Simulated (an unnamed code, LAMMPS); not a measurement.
**Glassy 62P2O5-14Al2O3-24BaO (mol %) (160 atoms): a short ab initio trajectory**

Aim: follow glassy 62P2O5-14Al2O3-24BaO (mol %) (160 atoms) for a short time with forces from DFT, then look at structure and electrons in the last frame.

Program: the unnamed code. Level of theory: Kohn-Sham DFT, PBE, PAW (set soft_2), plane waves. Results are calculated unless marked as measured.

### Step 1. Set-up

The cell holds 160 atoms: 36 P, 8 Al, 7 Ba and 109 O. Its edges and angles: a = 13.256 Å, b = 13.256 Å, c = 13.256 Å, α = 90.0°, β = 90.0°, γ = 90.0°. 160 atoms (36 P, 8 Al, 7 Ba, 109 O) placed at random at 2.92 g/cm³, melted at 4000 K for 10 ps at fixed volume with the Morse and Coulomb pair potential with partial charges (Pedone, Malavasi, Menziani, Cormack and Segre, J. Phys. Chem. B 110, 11780 (2006)). Quenched from 4000 K to 300 K at 30 K/ps and fixed volume, held 10 ps at zero pressure.

Limits known from the start: The quench rate of 30 K/ps is many orders above laboratory rates, so the cell is likely richer in defects and strain than a real sample. The starting topology of bonds comes from the classical model, and needn't be the one that DFT or experiment would give. Only the Γ point is sampled, in a cell whose shortest periodic width is 13 Å. Spin–orbit coupling is left out, which matters for the levels of the heavy elements.

### Step 2. The classical run that made the cell

A classical potential supplies the starting structure, since it reaches far longer times than DFT.

This step: classical MD, Morse and Coulomb pair potential with partial charges (Pedone, Malavasi, Menziani, Cormack and Segre, J. Phys. Chem. B 110, 11780 (2006)) (LAMMPS 22 Jul 2025 - Update 4).

The input, in.lmp:

```
# melt-quench of P36Al8Ba7O109
units metal
atom_style charge
boundary p p p
region box block 0 13.1970 0 13.1970 0 13.1970
create_box 4 box
mass 1 30.9738   # P
mass 2 26.9815   # Al
mass 3 137.3270   # Ba
mass 4 15.9990   # O
create_atoms 1 random 36 314820 NULL overlap 1.5 maxtry 2000
create_atoms 2 random 8 314827 NULL overlap 1.5 maxtry 2000
create_atoms 3 random 7 314834 NULL overlap 1.5 maxtry 2000
create_atoms 4 random 109 314841 NULL overlap 1.5 maxtry 2000
pair_style hybrid/overlay pedone 5.5 coul/long 8.0
pair_coeff * * coul/long
pair_coeff 1 4 pedone 0.831326 2.585833 1.800790 1   # P-O
pair_coeff 2 4 pedone 0.361581 1.900442 2.164818 0.9   # Al-O
pair_coeff 3 4 pedone 0.065011 1.547596 3.393410 5   # Ba-O
pair_coeff 4 4 pedone 0.042395 1.379316 3.618701 22   # O-O
set type 1 charge 3
set type 2 charge 1.8
set type 3 charge 1.2
set type 4 charge -1.2
kspace_style pppm 1.0e-4
neigh_modify delay 0 every 1 check yes
thermo_style custom step time temp pe press density
thermo_modify norm yes
timestep 0.002
thermo 100
min_style cg
minimize 1e-4 1e-4 200 2000
reset_timestep 0
velocity all create 4000 314821 mom yes dist gaussian
# [... 11 lines left out ...]
fix md all nvt temp 4000 300 0.2
run 61667 post no
unfix md
thermo 1666
fix md all npt temp 300 300 0.2 iso 0 0 2
run 5000 post no
unfix md
write_dump all custom glass.dump id type xs ys zs modify sort id
```

Started as:

```console
lmp -in in.lmp -log none -nocite
```

Numbers of over 12 decimals in the logs are rounded to 6 here.

What it wrote:

```text
LAMMPS (22 Jul 2025 - Update 4)
Created orthogonal box = (0 0 0) to (13.197 13.197 13.197)
Created 36 atoms
Created 8 atoms
Created 7 atoms
Created 109 atoms
PPPM initialization ...
  G vector (1/distance) = 0.38535206
  grid = 15 15 15
  estimated relative force accuracy = 6.3570345e-05
   Step          Time           Temp          PotEng         Press         Density
         0   0              0             -2.1274662      593839.36      2.9159772
       100   0.2            0             -20.078372     -4376.2044      2.9159772
       112   0.224          0             -20.114845     -9067.7751      2.9159772
Minimization stats:
  Stopping criterion = energy tolerance
  Energy initial, next-to-last, final =
     -2.12746618300488  -20.1132619497153  -20.1148450252636
  Force two-norm initial, final = 457.53734 3.7972612
  Iterations, force evaluations = 112 149
[... 7 lines left out ...]
      1666   3.332          4461.5588     -19.633884      46898.243      2.9159772
      2499   4.998          3584.1852     -19.637378      39921.807      2.9159772
      3332   6.664          4185.8713     -19.697358      8879.0695      2.9159772
      4165   8.33           4215.3196     -19.761342      62616.166      2.9159772
      4998   9.996          3995.8605     -19.727099      66640.713      2.9159772
[... 2 lines left out ...]
   Step          Time           Temp          PotEng         Press         Density
[... 12 lines left out ...]
   Step          Time           Temp          PotEng         Press         Density
[... 1 line left out ...]
     68306   136.612        295.79133     -20.312994      505.36117      2.9149915
     69972   139.944        290.05607     -20.309656      12116.763      2.921499
     71638   143.276        287.83875     -20.303655      860.77561      2.9161485
     72667   145.334        286.01939     -20.308931     -15086.867      2.8774211
```

### Step 3. Dynamics started at 600 K

A Nosé–Hoover thermostat steers the temperature while disturbing the dynamics little. The time step is 1.0 fs.

The input, input.yaml:

```yaml
crystal:
  lattice:
    - [13.25568, 0.0, 0.0]
    - [0.0, 13.25568, 0.0]
    - [0.0, 0.0, 13.25568]
  atoms:
    - { symbol: P, position: [0.29581, 0.15165, 0.53444] }
    - { symbol: P, position: [0.02891, 0.04306, 0.30856] }
    - { symbol: P, position: [0.40952, 0.94753, 0.79918] }
    - { symbol: P, position: [0.08782, 0.94045, 0.78257] }
    - { symbol: P, position: [0.51239, 0.41244, 0.1415] }
    - { symbol: P, position: [0.1083, 0.65987, 0.34869] }
    - { symbol: P, position: [0.6612, 0.88584, 0.3825] }
    - { symbol: P, position: [0.78164, 0.38239, 0.6868] }
    - { symbol: P, position: [0.88319, 0.23421, 0.09941] }
    - { symbol: P, position: [0.51446, 0.12419, 0.08635] }
    - { symbol: P, position: [0.48178, 0.64664, 0.69233] }
    - { symbol: P, position: [0.50659, 0.82799, 0.22001] }
    - { symbol: P, position: [0.81934, 0.79241, 0.23147] }
    - { symbol: P, position: [0.3656, 0.33283, 0.30062] }
    - { symbol: P, position: [0.1445, 0.48762, 0.9962] }
    - { symbol: P, position: [0.10454, 0.68503, 0.11516] }
    - { symbol: P, position: [0.07135, 0.62927, 0.74804] }
    - { symbol: P, position: [0.08164, 0.87175, 0.45156] }
    - { symbol: P, position: [0.0006, 0.03033, 0.07882] }
    - { symbol: P, position: [0.54238, 0.38848, 0.91017] }
    - { symbol: P, position: [0.51076, 0.23761, 0.5845] }
    - { symbol: P, position: [0.69755, 0.48944, 0.40726] }
    - { symbol: P, position: [0.09108, 0.32291, 0.14802] }
    - { symbol: P, position: [0.24426, 0.2027, 0.85512] }
    - { symbol: P, position: [0.34472, 0.98267, 0.16829] }
    - { symbol: P, position: [0.20316, 0.46984, 0.64174] }
    - { symbol: P, position: [0.09995, 0.26943, 0.58328] }
    - { symbol: P, position: [0.93656, 0.46532, 0.85252] }
    - { symbol: P, position: [0.4272, 0.60996, 0.20423] }
    - { symbol: P, position: [0.42387, 0.80654, 0.53173] }
    - { symbol: P, position: [0.25304, 0.93476, 0.62104] }
    - { symbol: P, position: [0.87914, 0.84626, 0.81135] }
    [... 122 atom lines left out ...]
    - { symbol: O, position: [0.76765, 0.27241, 0.72763] }
    - { symbol: O, position: [0.98599, 0.86212, 0.50872] }
    - { symbol: O, position: [0.6931, 0.63195, 0.90029] }
    - { symbol: O, position: [0.83775, 0.36471, 0.59026] }
    - { symbol: O, position: [0.20499, 0.60996, 0.37248] }
    - { symbol: O, position: [0.30669, 0.29085, 0.89168] }
kpoints:
  mp_grid: { grid: [1, 1, 1] }
hamiltonian:
  xc: pbe
scf:
  occupations: { method: gaussian, width: 0.05 }
output:
  forces: true
  stress: true
md:
  timestep: 1.0
  n_steps: 63
  ensemble: nvt_nose_hoover
  temperature: 600
  initial_velocities: maxwell_boltzmann
  seed: 7980
```

Started as:

```console
dft run input.yaml --threads 4 --pin off --max-ram 8192MiB --backend cpu --events-out ev --progress --plain --runs-dir out
```

What it wrote:

```text
Warning: md: disabling space-group detection — thermal motion breaks the input geometry's symmetry, so no spatial operation reduces the k-mesh or symmetrises the density; time reversal is kept, so that k and −k are solved as one point where they differ and the mesh holds both, and exact exchange and, on two spinor components, a DFT+U term hold to it where the run has them: [...]
Warning: output.stress: scf.convergence.dr2_threshold = 1e-7 eV (the SCF's general default) is looser than the 1.08e-8 eV advised for a printed stress (1e-10 eV for each atom of the cell: 160, of which 108 are counted). What an SCF threshold leaves in a stress goes as its square root, and in the free energy as the threshold itself, and one threshold admits the most on a small cell: [...]
Engine: dft, x86_64-unknown-linux-gnu
Pseudopotentials: kind: paw
Pseudopotential: P, paw, valence charge 5, recommended cutoff 420 eV (normal), P.paw
Pseudopotential: Al, paw, valence charge 3, recommended cutoff 420 eV (normal), Al.paw
Pseudopotential: Ba, paw, valence charge 10, recommended cutoff 420 eV (normal), Ba.paw
Pseudopotential: O, paw, valence charge 6, recommended cutoff 420 eV (normal), O.paw
[... 5 lines on functional and potentials left out ...]
Crystal: 160 atoms, lattice volume = 2329.196 Å³
Basis set: ecut = 420 eV, 45553 PW (Γ), exchange–correlation on 180×180×180 points (8 copies of the dense FFT grid, shifted against one another)
Bands: 624, of which v1, the nominal top of the filled ones, is band 464 counted from 1 (463 counted from 0)
Symmetry: 1 space group operations
k-points: 1
[... 9 lines on functional and potentials left out ...]
Initial density: superposition of atomic densities (neutral atoms: chi_scale 0, normalization atom), corrected by the library's trained network
Initial wavefunctions: pseudopotential atomic-orbital guess
Functional: x = pbe(κ = 0.804, μ = 0.219515), c = pbe(β = 0.066725)
SCF iter   1: F=—  HF=-135082.058809 eV  |F-HF|=—  |Δ(HF+E_count)|=         —  Δρ=3.96e-3  dr2=7.19e-1  ethr=1.77e-3  ⟨swp⟩=11.0  Hψ=3531  notcnv=0  defer=137
preconditioner: auto → Resta (q_TF=auto, 2.340 Å⁻¹)  ε∞=3.2  [insulator: Δε(μ)=2.633 eV  Ē_g=15.831 eV  σ=0.050 eV  W_gap=1.00  n_scr=484 (ndim 8)  ℏωp=23.3 eV  f_vac=0.178  D(μ)=0.00/eV (n_scr^D=0)  ε∞_Penn≈3.2]
SCF iter   2: F=—  HF=-135081.912710 eV  |F-HF|=—  |Δ(HF+E_count)|=   1.46e-1  Δρ=2.09e-3  dr2=1.77e-1  ethr=7.74e-5  ⟨swp⟩=3.0  Hψ=1120  notcnv=0  defer=153
SCF iter   3: F=—  HF=-135081.878987 eV  |F-HF|=—  |Δ(HF+E_count)|=   3.37e-2  Δρ=1.05e-3  dr2=5.06e-2  ethr=1.91e-5  ⟨swp⟩=2.0  Hψ=839  notcnv=0  defer=153
SCF iter   4: F=—  HF=-135081.865268 eV  |F-HF|=—  |Δ(HF+E_count)|=   1.37e-2  Δρ=4.35e-4  dr2=5.24e-3  ethr=5.45e-6  ⟨swp⟩=3.0  Hψ=862  notcnv=0  defer=153
SCF iter   5: F=—  HF=-135081.864613 eV  |F-HF|=—  |Δ(HF+E_count)|=   6.55e-4  Δρ=2.35e-4  dr2=1.15e-3  ethr=5.65e-7  ⟨swp⟩=3.0  Hψ=1122  notcnv=0  defer=153
SCF iter   6: F=—  HF=-135081.864556 eV  |F-HF|=—  |Δ(HF+E_count)|=   5.67e-5  Δρ=6.74e-5  dr2=9.25e-5  ethr=1.24e-7  ⟨swp⟩=3.0  Hψ=897  notcnv=0  defer=153
SCF iter   7: F=—  HF=-135081.865013 eV  |F-HF|=—  |Δ(HF+E_count)|=   4.57e-4  Δρ=3.49e-5  dr2=2.51e-5  ethr=9.96e-9  ⟨swp⟩=3.0  Hψ=1062  notcnv=0  defer=153
SCF iter   8: F=—  HF=-135081.865016 eV  |F-HF|=—  |Δ(HF+E_count)|=   3.41e-6  Δρ=1.13e-5  dr2=2.80e-6  ethr=2.71e-9  ⟨swp⟩=3.0  Hψ=931  notcnv=0  defer=153
SCF iter   9: F=—  HF=-135081.865018 eV  |F-HF|=—  |Δ(HF+E_count)|=   1.17e-6  Δρ=3.84e-6  dr2=3.43e-7  ethr=3.02e-10  ⟨swp⟩=3.0  Hψ=1067  notcnv=0  defer=153
SCF iter  10: F=—  HF=-135081.865018 eV  |F-HF|=—  |Δ(HF+E_count)|=   2.30e-7  Δρ=2.38e-6  dr2=1.09e-7  ethr=1.08e-11  ⟨swp⟩=6.0  Hψ=2105  notcnv=0
SCF iter  11: F=-135081.865018 eV  HF=-135081.865018 eV  |F-HF|=6.49e-9  |Δ(HF+E_count)|=   6.66e-9  Δρ=5.73e-7  dr2=7.83e-9  ethr=1.08e-11  ⟨swp⟩=5.0  Hψ=1728  notcnv=0
SCF 1 converged in 11 iterations: F = -135081.865018 eV  dr2 = 7.83e-9
  greatest PAW one-centre occupation: 0.955 electrons in one spin orbital (limit 2), on the Ba atom at site 44 (counted from 0), in its partial waves of l = 0
md step     0: t =     0.00 fs  T =   600.0 K  F+E_penalty+E_count = -135081.86501787 eV  E_kin = 12.331404 eV  conserved = -135069.53361397 eV  P_inst = 2.0720 GPa  (11 SCF iters)
[... from here on, the SCF cycles and remarks between the steps are left out ...]
md step     1: t =     1.00 fs  T =   602.3 K  F+E_penalty+E_count = -135081.91180297 eV  E_kin = 12.378036 eV  conserved = -135069.53376533 eV  P_inst = 1.9448 GPa  (9 SCF iters)
md step     2: t =     2.00 fs  T =   609.3 K  F+E_penalty+E_count = -135082.05672086 eV  E_kin = 12.523034 eV  conserved = -135069.53367298 eV  P_inst = 1.8119 GPa  (9 SCF iters)
md step     3: t =     3.00 fs  T =   621.1 K  F+E_penalty+E_count = -135082.29954759 eV  E_kin = 12.765897 eV  conserved = -135069.53358073 eV  P_inst = 1.6743 GPa  (9 SCF iters)
md step     4: t =     4.00 fs  T =   637.7 K  F+E_penalty+E_count = -135082.63939727 eV  E_kin = 13.105237 eV  conserved = -135069.53394049 eV  P_inst = 1.5310 GPa  (9 SCF iters)
[...]
md step    10: t =    10.00 fs  T =   769.8 K  F+E_penalty+E_count = -135085.37660722 eV  E_kin = 15.820589 eV  conserved = -135069.54675773 eV  P_inst = 0.4327 GPa  (9 SCF iters)
md step    11: t =    11.00 fs  T =   780.4 K  F+E_penalty+E_count = -135085.59891214 eV  E_kin = 16.039355 eV  conserved = -135069.54616517 eV  P_inst = 0.1905 GPa  (4 SCF iters)
md step    12: t =    12.00 fs  T =   785.7 K  F+E_penalty+E_count = -135085.71192958 eV  E_kin = 16.148704 eV  conserved = -135069.54469052 eV  P_inst = -0.0788 GPa  (4 SCF iters)
md step    13: t =    13.00 fs  T =   786.7 K  F+E_penalty+E_count = -135085.73603141 eV  E_kin = 16.168118 eV  conserved = -135069.54321176 eV  P_inst = -0.3796 GPa  (4 SCF iters)
md step    14: t =    14.00 fs  T =   784.2 K  F+E_penalty+E_count = -135085.69166450 eV  E_kin = 16.117335 eV  conserved = -135069.54245710 eV  P_inst = -0.7148 GPa  (4 SCF iters)
md step    15: t =    15.00 fs  T =   778.8 K  F+E_penalty+E_count = -135085.58852474 eV  E_kin = 16.005926 eV  conserved = -135069.54259782 eV  P_inst = -1.0832 GPa  (4 SCF iters)
md step    16: t =    16.00 fs  T =   770.3 K  F+E_penalty+E_count = -135085.42295635 eV  E_kin = 15.830753 eV  conserved = -135069.54318829 eV  P_inst = -1.4803 GPa  (4 SCF iters)
md step    17: t =    17.00 fs  T =   758.2 K  F+E_penalty+E_count = -135085.18434741 eV  E_kin = 15.582020 eV  conserved = -135069.54351512 eV  P_inst = -1.8982 GPa  (4 SCF iters)
md step    18: t =    18.00 fs  T =   742.2 K  F+E_penalty+E_count = -135084.86556668 eV  E_kin = 15.253239 eV  conserved = -135069.54307336 eV  P_inst = -2.3275 GPa  (4 SCF iters)
md step    19: t =    19.00 fs  T =   722.5 K  F+E_penalty+E_count = -135084.47050179 eV  E_kin = 14.848492 eV  conserved = -135069.54183458 eV  P_inst = -2.7584 GPa  (4 SCF iters)
md step    20: t =    20.00 fs  T =   699.8 K  F+E_penalty+E_count = -135084.01477695 eV  E_kin = 14.383234 eV  conserved = -135069.54015065 eV  P_inst = -3.1815 GPa  (9 SCF iters)
md step    21: t =    21.00 fs  T =   675.3 K  F+E_penalty+E_count = -135083.52098009 eV  E_kin = 13.879821 eV  conserved = -135069.53843325 eV  P_inst = -3.5877 GPa  (4 SCF iters)
md step    22: t =    22.00 fs  T =   650.1 K  F+E_penalty+E_count = -135083.01290611 eV  E_kin = 13.362007 eV  conserved = -135069.53688807 eV  P_inst = -3.9688 GPa  (5 SCF iters)
md step    23: t =    23.00 fs  T =   625.3 K  F+E_penalty+E_count = -135082.51248265 eV  E_kin = 12.851881 eV  conserved = -135069.53549242 eV  P_inst = -4.3171 GPa  (4 SCF iters)
[...]
md step    56: t =    56.00 fs  T =   700.8 K  F+E_penalty+E_count = -135084.57642550 eV  E_kin = 14.402760 eV  conserved = -135069.53145744 eV  P_inst = 1.1056 GPa  (4 SCF iters)
md step    57: t =    57.00 fs  T =   710.2 K  F+E_penalty+E_count = -135084.79766659 eV  E_kin = 14.596900 eV  conserved = -135069.53251381 eV  P_inst = 1.1529 GPa  (4 SCF iters)
md step    58: t =    58.00 fs  T =   725.8 K  F+E_penalty+E_count = -135085.14644637 eV  E_kin = 14.916524 eV  conserved = -135069.53462490 eV  P_inst = 1.1811 GPa  (4 SCF iters)
md step    59: t =    59.00 fs  T =   745.9 K  F+E_penalty+E_count = -135085.59073183 eV  E_kin = 15.329551 eV  conserved = -135069.53754334 eV  P_inst = 1.1923 GPa  (4 SCF iters)
md step    60: t =    60.00 fs  T =   768.4 K  F+E_penalty+E_count = -135086.08603232 eV  E_kin = 15.791621 eV  conserved = -135069.54088156 eV  P_inst = 1.1896 GPa  (9 SCF iters)
md step    61: t =    61.00 fs  T =   790.8 K  F+E_penalty+E_count = -135086.58157374 eV  E_kin = 16.252240 eV  conserved = -135069.54416427 eV  P_inst = 1.1752 GPa  (4 SCF iters)
md step    62: t =    62.00 fs  T =   810.7 K  F+E_penalty+E_count = -135087.02782077 eV  E_kin = 16.662246 eV  conserved = -135069.54691317 eV  P_inst = 1.1505 GPa  (4 SCF iters)
md step    63: t =    63.00 fs  T =   826.2 K  F+E_penalty+E_count = -135087.38404869 eV  E_kin = 16.981310 eV  conserved = -135069.54873461 eV  P_inst = 1.1154 GPa  (9 SCF iters)
SCF converged after 9 iterations
Free energy (F): -135087.384049 eV
Harris-Foulkes:  -135087.384049 eV  (|F-HF|=3.58e-9)
Internal energy: -135087.384049 eV  (E = F + TS)
E sigma→0 (E₀):  -135087.384049 eV
Fermi energy:    5.557394 eV
--- Per-component energies (eV) ---
  E_band       = -4716.662998
  E_kinetic    = 23546.134731
  E_local      = -64468.901224  (includes V_loc(G=0)·N_el)
  E_nonlocal   = 6798.365720
  E_hartree    = 23830.776571
  E_xc         = -11829.668970
  E_vxc        = -13733.272862  (∫ρ·V_xc dr)
  E_paw        = -78105.595225  (= ΣΔE_a)
  E_vpaw       = -4520.815008  (= ΣTr[D̂ρ^β])
  E_aug_tail   = 0.274631  (compensation charges beyond the density's cutoff)
  E_ewald      = -34858.770283
  E_smearing   = -0.000000  (= −TS)
  E_closure    = 0.000000  (closes the sum)
  Σ components = -135087.384049   (vs F -135087.384049, Δ=0.00e0)
--- Forces (eV/Å), atoms counted from 1 ---
  atom   1  P      0.94127099     0.81650279    -1.40650282
  atom   2  P      0.44946537     2.63023779     3.07482353
  atom   3  P      2.75916192    -0.62881785    -0.02656849
  atom   4  P      1.47365609     3.06653184     1.81768891
  atom   5  P     -0.10017411    -2.06729738     3.43732553
  atom   6  P      2.33693248    -1.60086648     1.53068527
  atom   7  P      1.37519135    -2.43123370    -0.06596151
  atom   8  P      2.03973138    -0.96040678    -0.90610888
  atom   9  P     -1.65941736    -0.24026892     0.69124429
  atom  10  P      0.55547744    -0.64540138     0.84131933
  atom  11  P      0.59890776    -0.43329480    -0.85476230
  atom  12  P      2.55476293     1.07618791    -2.43512764
  atom  13  P      0.93106528     2.66443445    -1.24099979
  atom  14  P     -2.29333594     0.31765325     0.21932724
[...]
atom 159  O     -1.37218610     1.30450232    -0.94081882
  atom 160  O     -0.06081301     2.86159374    -0.19026345
  max |Σ_I F_I| component: 9.92e-5 eV/Å
--- Stress (GPa, compression-positive) ---
        0.335653      -0.126186       0.272447
       -0.126185       0.132596      -0.015530
        0.272449      -0.015536       0.527020
  P = ⅓ Tr σ = 0.3318 GPa (3.318 kbar)
--- MD trajectory: 63 steps, t = 0.0 → 63.0 fs ---
  final state: T = 826.2 K   F+E_penalty+E_count = -135087.38404869 eV   E_kin = 16.981310 eV
  conserved energy: peak-to-peak 2.017e-2 eV (1.261e-4 eV/atom) over 63.0 fs
```

The job ended after 22 min (4 threads of Intel Xeon Platinum 8259CL at 2.50GHz (Skylake/Cascade Lake), shared host; peak memory 4.2 GiB; 86 min of CPU time).

The program notes that the SCF threshold is loose for the stress and it switched symmetry off.

The trajectory, sampled:

```tsv
time (fs)	T (K)	potential (meV/atom)	conserved (meV/atom)
0.0	600	0.0	0.00
4.0	638	-4.8	0.00
8.0	732	-17.1	-0.06
13.0	787	-24.2	-0.06
17.0	758	-20.7	-0.06
21.0	675	-10.3	-0.03
25.0	581	1.6	0.01
29.0	539	6.7	0.03
34.0	618	-3.7	-0.01
38.0	712	-16.1	-0.06
42.0	761	-22.8	-0.04
46.0	785	-26.3	-0.07
50.0	758	-23.5	-0.06
55.0	698	-16.5	0.01
59.0	746	-23.3	-0.02
63.0	826	-34.5	-0.09
```

Mean square displacement from the first frame to the last: P 0.039 Å², Al 0.042 Å², Ba 0.053 Å², O 0.093 Å².

[end of part 1 of 2]

[Logs are printed without paths, hosts, clocks, repeated set-up lines and the standing remarks that a program may print on its own settings, such as how far it seeks lower states.]

[Hosts, paths, dates, database ids (printed as entryN), source tags and the programs' standing remarks are cut or masked in the printed files.]
